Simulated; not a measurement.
# Second-order optical response of TeWS (model structure)

How strongly does TeWS (model structure) double the frequency of light? The cell was made here by substitution or stacking, whether or not such a phase is known.

Main program and level: unnamed code; DFT, PBE, plane-wave PAW, default files, scalar-relativistic, independent-particle optical response without local fields.

### Step 1. The starting structure

The cell holds 3 atoms: 1 W, 1 Te and 1 S. Cell: a = 3.384 Å, b = 3.384 Å, c = 30.517 Å, α = 90.0°, β = 90.0°, γ = 120.0°. All Se replaced by Te in a single layer of WSeS. Vacuum lies along c. The height across the vacuum is the one that the program set for its solve, not the one typed.

Structure file:

```cif
data_structure
_symmetry_space_group_name_H-M 'P 1'
_symmetry_Int_Tables_number 1
_cell_length_a 3.3841
_cell_length_b 3.3841
_cell_length_c 30.5170
_cell_angle_alpha 90.000
_cell_angle_beta 90.000
_cell_angle_gamma 120.000
_cell_volume 302.66
loop_
_atom_site_label
_atom_site_type_symbol
_atom_site_fract_x
_atom_site_fract_y
_atom_site_fract_z
_atom_site_occupancy
W1 W 0.00000 0.00000 0.31204 1
Te2 Te 0.33333 0.66667 0.36999 1
S3 S 0.33333 0.66667 0.25994 1
```

### Step 2. Relaxation

The structure was built or cut out here, so it is relaxed before any spectrum is computed.

This step: DFT, PBE, plane-wave PAW, default files, scalar-relativistic, relaxation.

File input.yaml:

```yaml
crystal:
  lattice:
    - [3.38408055, 0.0, 0.0]
    - [-1.69204028, 2.93069973, 0.0]
    - [0.0, 0.0, 19.22355968]
  atoms:
    - { symbol: W, position: [0.0, 0.0, 0.49535675] }
    - { symbol: Te, position: [0.33333333, 0.66666667, 0.58735373] }
    - { symbol: S, position: [0.33333333, 0.66666667, 0.41264627] }
  periodic: [true, true, false]
kpoints:
  mp_grid: { grid: [9, 9, 1] }
scf:
  occupations: { method: fermi_dirac, width: 0.05 }
hamiltonian:
  xc: pbe
  pseudopotentials: { kind: paw }
output:
  forces: true
  stress: true
relax:
  f_tol: 0.02
  max_steps: 50
  cell: {}
```

Launch:

```bash
$ dft run input.yaml --threads 4 --pin off --max-ram 8192MiB --backend cpu --events-out ev --progress --plain --runs-dir out
```

Numbers of over 12 decimals in the logs are rounded to 6 here.

Output:

```text
[...]
F+E_penalty+E_count = -18267.95915679 eV   max|allowed force component| = 1.723e-2 eV/Å   (the final SCF, on the basis selected at the relaxed cell)
  cell:  # Å, volume = 299.5220 Å³
    - [3.366496, 2.8717511122040553e-9, 0]
    - [-1.683248, 2.915471, 0]
    - [0, 0, 30.516999]
  atoms:
    - { symbol: W, position: [3.793163055504358e-17, 4.93432454938517e-17, 0.309271] }
    - { symbol: Te, position: [0.333333, 0.666667, 0.371902] }
    - { symbol: S, position: [0.333333, 0.666667, 0.260797] }
[key lines of the parts left out:]
SCF converged after 7 iterations
Free energy (F): -18267.959157 eV
Fermi energy:    -4.390618 eV
P = ½ c Tr σ = 0.0346 N/m
```

It took 20 s on 4 threads of AMD EPYC 7R43, shared host; peak memory 0.69 GiB; 72 s of CPU time.

With the open boundary the program solves in a cell lengthened to 30.5 Å along the normal; volumes below are of that cell.

Relaxation path:

```tsv
step	energy less that of the first step (eV)	largest force component (eV/Å)	volume (Å³)
1	0.0000	3.3108	302.66
2	0.1445	2.7591	302.92
3	-0.1991	0.4612	302.76
4	-0.2055	0.0251	302.61
5	-0.2073	0.0853	298.57
6	-0.2077	0.0172	299.52
7*	-0.2076	0.0172	299.52
```

Relaxation steps marked * repeat the geometry before them on a plane-wave basis chosen anew for their cell, so energy and pressure can jump there. Relaxation step 2 was tried and not accepted.

Forces are held to the 6 operations that the run works with; a distortion that breaks them can't arise in this run.

```tsv
cell as run	before	after	change
a (Å)	3.384	3.366	-0.5 %
b (Å)	3.384	3.366	-0.5 %
```

The atoms that moved most (Å, along periodic axes as changes of fractional coordinates times the final cell, across vacuum about the mean position):

```tsv
atom	dx	dy	dz	length
W1	0.000	0.000	-0.085	0.085
Te2	0.000	0.000	0.058	0.058
S3	0.000	0.000	0.026	0.026
```

Final coordinates:

```xyz
3
Lattice="3.3665 0.0000 0.0000 -1.6832 2.9155 0.0000 0.0000 0.0000 30.5170" Properties=species:S:1:pos:R:3
W     0.0000    0.0000    9.4380
Te    0.0000    1.9436   11.3493
S     0.0000    1.9436    7.9587
```

The relaxation ends with a largest force component of 0.017 eV/Å.

### Step 3. Ground state and bands

First the ground state: is it a metal or has it a gap?

This step: DFT, PBE, plane-wave PAW, default files, scalar-relativistic, ground state.

File input.yaml:

```yaml
crystal:
  lattice:
    - [3.3664960631, 2.9e-09, 0.0]
    - [-1.683248034, 2.9154711109, 0.0]
    - [0.0, 0.0, 30.5169985677]
  atoms:
    - { symbol: W, position: [0.0, 0.0, 0.3092705358] }
    - { symbol: Te, position: [0.3333333333, 0.6666666667, 0.3719017568] }
    - { symbol: S, position: [0.3333333333, 0.6666666667, 0.2607971367] }
  periodic: [true, true, false]
kpoints:
  mp_grid: { grid: [9, 9, 1] }
  band_path:
    path:
      - [0.0, 0.0, 0.0]
      - [0.5, 0.0, 0.0]
      - [0.33333333, 0.33333333, 0.0]
      - [0.0, 0.0, 0.0]
    npoints: 20
scf:
  occupations: { method: fermi_dirac, width: 0.05 }
  n_extra_bands: 7
hamiltonian:
  xc: pbe
  pseudopotentials: { kind: paw }
output:
  forces: true
  stress: true
  populations: true
  write_bands: true
```

Output:

```text
[...]
Crystal: 3 atoms, lattice volume = 299.522 Å³
Basis set: ecut = 420 eV, 5897 PW (Γ), exchange–correlation on 48×48×432 points (8 copies of the dense FFT grid, shifted against one another)
Bands: 25, of which v1, the nominal top of the filled ones, is band 18 counted from 1 (17 counted from 0)
[...]
k-points: 12 of 81 (time reversal used)
[...]
SCF 1 converged in 9 iterations: F = -18267.959157 eV  dr2 = 2.05e-8
[...]
SCF converged after 9 iterations
[...]
Free energy (F): -18267.959157 eV
[...]
Fermi energy:    -4.390592 eV
[...]
```

Wall time 11 s (4 threads); peak memory 0.79 GiB.

This step gave:

| Item | Value |
| --- | --- |
| free energy | -18267.9592 eV |
| Fermi energy | -4.391 eV |
| gap by band count | 1.210 eV |
| electrons | 36 |
| symmetry operations | 6 |
| gap on the path | 1.210 eV |
| least direct gap on the path | 1.544 eV |

There is a gap, 1.21 eV on the path. The cell is left with forces up to 0.02 eV/Å after its relaxation.

### Step 4. Spectrum

With the density converged, the vertical transitions are summed over the zone.

This step: DFT, PBE, plane-wave PAW, default files, scalar-relativistic, independent-particle optical response without local fields.

input.yaml, the sections that differ from step 3:

```yaml
kpoints:
  mp_grid: { grid: [9, 9, 1] }
scf:
  occupations: { method: fixed }
output:
  optics:
    e_range: [0, 12]
    de: 0.05
    sigma: 0.1
    nscf_kmesh: { grid: [18, 18, 1] }
    bands: { spectra_wanted_up_to: 12 }
# crystal, hamiltonian: as in step 3
```

Output:

```text
[...]
Crystal: 3 atoms, lattice volume = 299.522 Å³
Basis set: ecut = 420 eV, 5897 PW (Γ)
Bands: 22, of which v1, the nominal top of the filled ones, is band 18 counted from 1 (17 counted from 0)
Symmetry: 6 space group operations
[...]
k-points: 12 of 81 (time reversal used)
[...]
SCF iter   1: F=—  HF=-18267.952469 eV  |F-HF|=—  |Δ(HF+E_count)|=         —  Δρ=2.42e-3  dr2=1.49e-2  ethr=1.77e-3  ⟨swp⟩=7.4  Hψ=1491  notcnv=0  defer=22
[...]
SCF iter  13: F=-18267.959185 eV  HF=-18267.959185 eV  |F-HF|=3.64e-11  |Δ(HF+E_count)|=  3.64e-12  Δρ=2.05e-8  dr2=3.29e-12  ethr=1.00e-12  ⟨swp⟩=13.3  Hψ=1683  notcnv=0
SCF 1 converged in 13 iterations: F = -18267.959185 eV  dr2 = 3.29e-12
[...]
NSCF: frozen V_eff on 37 k-points
[...]
output.optics: what the bands over the 58 summed would add to eps1, eps2 and the energy-loss function is held between a lower and an upper bound (8 Lanczos steps). eps1, eps2 and their loss function (loss_summed_bands) are given on every row as the summed bands alone make them. Along an axis, on a row where the two bounds hold the loss function to about 1 % of the greater of itself and 0.5 % of |1/eps|, its cell (loss_completed) is given, with the completed eps1 and eps2 that it is formed of (a cell that is left empty reads nan in the table and null in the record). The two bounds hold it so along every axis on all 241 rows up to 12.000 eV. [rest of the remark cut]
SCF converged after 13 iterations
Free energy (F): -18267.959185 eV
[...]
Internal energy: -18267.959185 eV  (E = F + TS)
E sigma→0 (E₀):  -18267.959185 eV
Fermi energy:    -4.980396 eV
[...]
--- Band table (eV; the first three rows and the last of 12) ---
  k-point 0: bands = [... 14 lower, -7.7085, -5.9758, -5.9758, -4.9804, -2.3780 (-2.3779°), -2.3780 (-2.3779°), -1.4359, -1.4265]
  k-point 1: bands = [... 14 lower, -7.5764, -6.3149, -6.1325, -5.0848, -2.5786, -2.3125 (-2.3125°), -2.2938, -1.5641]
  k-point 2: bands = [... 14 lower, -7.8570, -6.9138, -6.2500, -5.5903, -3.3904, -2.6125, -2.2477, -1.3300]
  k-point 11: bands = [... 14 lower, -8.7025, -8.4727, -7.2111, -5.3148, -3.7709, -2.6022, -1.7588, -0.3422]
  ° read free of the cell's end (the report's vacuum.weakly_bound_levels)
```

Run time: 74 s. Hardware: 4 threads; peak memory 1.4 GiB; 4.8 min of CPU time.

This step gave:

| Property | Result |
| --- | --- |
| static polarisability along x | 8.669 Å |
| onset (0.5 % absorbance, or the direct gap if higher) | 1.544 eV |
| strongest absorbance peak | 3.616 eV |
| peak absorbance | 28.55 % |
| least direct gap on the mesh | 1.544 eV |
| bands summed | 58 |
| spectra valid up to | 16.65 eV |
| program's estimate of the k-sum error in Im epsilon | 0.08 % |
| electrons in the f-sum | 23.36 |

The absorbance of the free sheet, E ∥ x or y has structure finer than the step of the table below, so its rows give means over 0.25 eV, whole bins alone (the curve runs from 0 to 12 eV). Peaks (eV: height): 2.150: 14.4, 2.850: 22.9, 3.600: 28.5, 4.550: 20.0, 5.850: 17.4, 9.000: 14.1.

Table of absorbance of the free sheet, E ∥ x or y by photon energy; means over each step:

photon energy (eV), absorbance of the free sheet, E ∥ x or y (%) and a bar:
```
     1.00        0.0 
     1.25        0.0 
     1.50        1.8 ##
     1.75        5.9 #######
     2.00       11.3 ##############
     2.25       11.4 ##############
     2.50        7.9 ##########
     2.75       17.6 #####################
     3.00       18.9 #######################
     3.25       15.7 ###################
     3.50       24.5 ##############################
     3.75       24.6 ##############################
     4.00       14.7 ##################
     4.25       13.2 ################
     4.50       17.6 #####################
     4.75       15.1 ##################
     5.00       13.2 ################
     5.25       16.5 ####################
     5.50       15.7 ###################
     5.75       15.7 ###################
     6.00       15.0 ##################
     6.25       14.2 #################
     6.50       14.7 ##################
     6.75       10.1 ############
     7.00       10.5 #############
     7.25       11.3 ##############
     7.50       11.0 #############
     7.75       10.7 #############
     8.00       10.2 ############
     8.25       10.2 ############
     8.50       12.0 ###############
     8.75       11.9 ###############
     9.00       13.6 #################
     9.25       12.3 ###############
     9.50       12.4 ###############
     9.75       11.8 ##############
    10.00       11.6 ##############
    10.25       10.8 #############
    10.50       11.6 ##############
    10.75       10.8 #############
    11.00        9.8 ############
    11.25        9.4 ###########
    11.50        9.7 ############
    11.75        9.7 ############
```

### Step 5. Second-order susceptibility

Perturbation theory gives the static χ(2) as a third derivative of the energy, with local fields and without empty bands; it vanishes with a centre of inversion.

This step: DFT, PBE, plane-wave PAW, default files, scalar-relativistic, static second-order response by perturbation theory.

input.yaml: that of step 4 with these lines changed.

```diff
@@ -17,8 +17,3 @@
   pseudopotentials: { kind: paw }
-output:
-  optics:
-    e_range: [0, 12]
-    de: 0.05
-    sigma: 0.1
-    nscf_kmesh: { grid: [18, 18, 1] }
-    bands: { spectra_wanted_up_to: 12 }
+dielectric:
+  raman: true
```

Output:

```text
[...]
Crystal: 3 atoms, lattice volume = 299.522 Å³
Basis set: ecut = 420 eV, 5897 PW (Γ), exchange–correlation on 48×48×432 points (8 copies of the dense FFT grid, shifted against one another)
Bands: 22, of which v1, the nominal top of the filled ones, is band 18 counted from 1 (17 counted from 0)
[...]
k-points: 25 of 81 (irreducible under 2 space group operations, time reversal used)
[...]
SCF 1 converged in 12 iterations: F = -18267.959157 eV  dr2 = 9.08e-11
[...]
DFPT response loops at Γ: preconditioner auto → none (the input reference at scf.mixing.eps_inf says where Resta's filter doesn't serve); β = 0.50; Broyden in place of MSR1
[...]
Bands: 19, of which v1, the nominal top of the filled ones, is band 18 counted from 1 (17 counted from 0)
k-points: 171
[...]
SCF 1 converged in 7 iterations: F = -18267.949874 eV  dr2 = 1.96e-11
[...]
SCF converged after 12 iterations
Free energy (F): -18267.959157 eV
[...]
Fermi energy:    -4.980513 eV
[...]
ε∞ (high-frequency dielectric tensor):
[...]
α∞ (the layer's polarisability for a field applied outside it; Å, Gaussian; ε∞ is over the cell's 30.517 Å):
[...]
solved inside a basis spanned on kpoints, on 18×18×2 k-points transformed towards the longest dipole: ε∞ is read to err by 1.3e-2, Z* by 1.8e-2 e (field_mesh: kpoints solves on kpoints); Z* is corrected for what the basis lacks
[...]
```

The job ended after 14 min (4 threads; peak memory 3.1 GiB).

Numbers from this step:

| Property | Result |
| --- | --- |
| largest chi(2) component at low energy | 4.711 nm pm/V |

Static second-order susceptibility; symmetry ties some of these components together, cell value times cell height. Chi2, by row:

```tsv
component	χ(2) (nm·pm/V)
xxy	-4.01
xxz	-4.71
yyy	4.01
yyz	-4.71
zzz	-0.21
```

### Step 6. Results

```json
{"gap on the path": "1.21 eV", "least direct gap on the path": "1.54 eV", "static polarisability along x": "8.67 Å", "onset (0.5 % absorbance, or the direct gap if higher)": "1.54 eV", "strongest absorbance peak": "3.62 eV", "peak absorbance": "28.6 %", "largest chi(2) component at low energy (second-order susceptibility)": "4.71 nm pm/V"}
```

The largest component at low energy is 4.71 nm pm/V. In the base spectrum excitons and phonon-assisted transitions are missing, and so are local fields; PBE gaps are as a rule too small, which pulls the onset down and the polarisability up. In the base run ε includes the program's bounded estimate of what the bands above those summed add. Spin-orbit coupling is left out although heavy atoms are present. In the base run the cell is 30.5 Å high, and the in-plane polarisability is (ε − 1) times that height over 4π; a run in another cell uses its own height.

[Logs are printed without paths, hosts, clocks, repeated set-up lines and the standing remarks that a program may print on its own settings, such as how far it seeks lower states.]

[Hosts, paths, dates, database ids (printed as entryN), source tags and the programs' standing remarks are cut or masked in the printed files.]
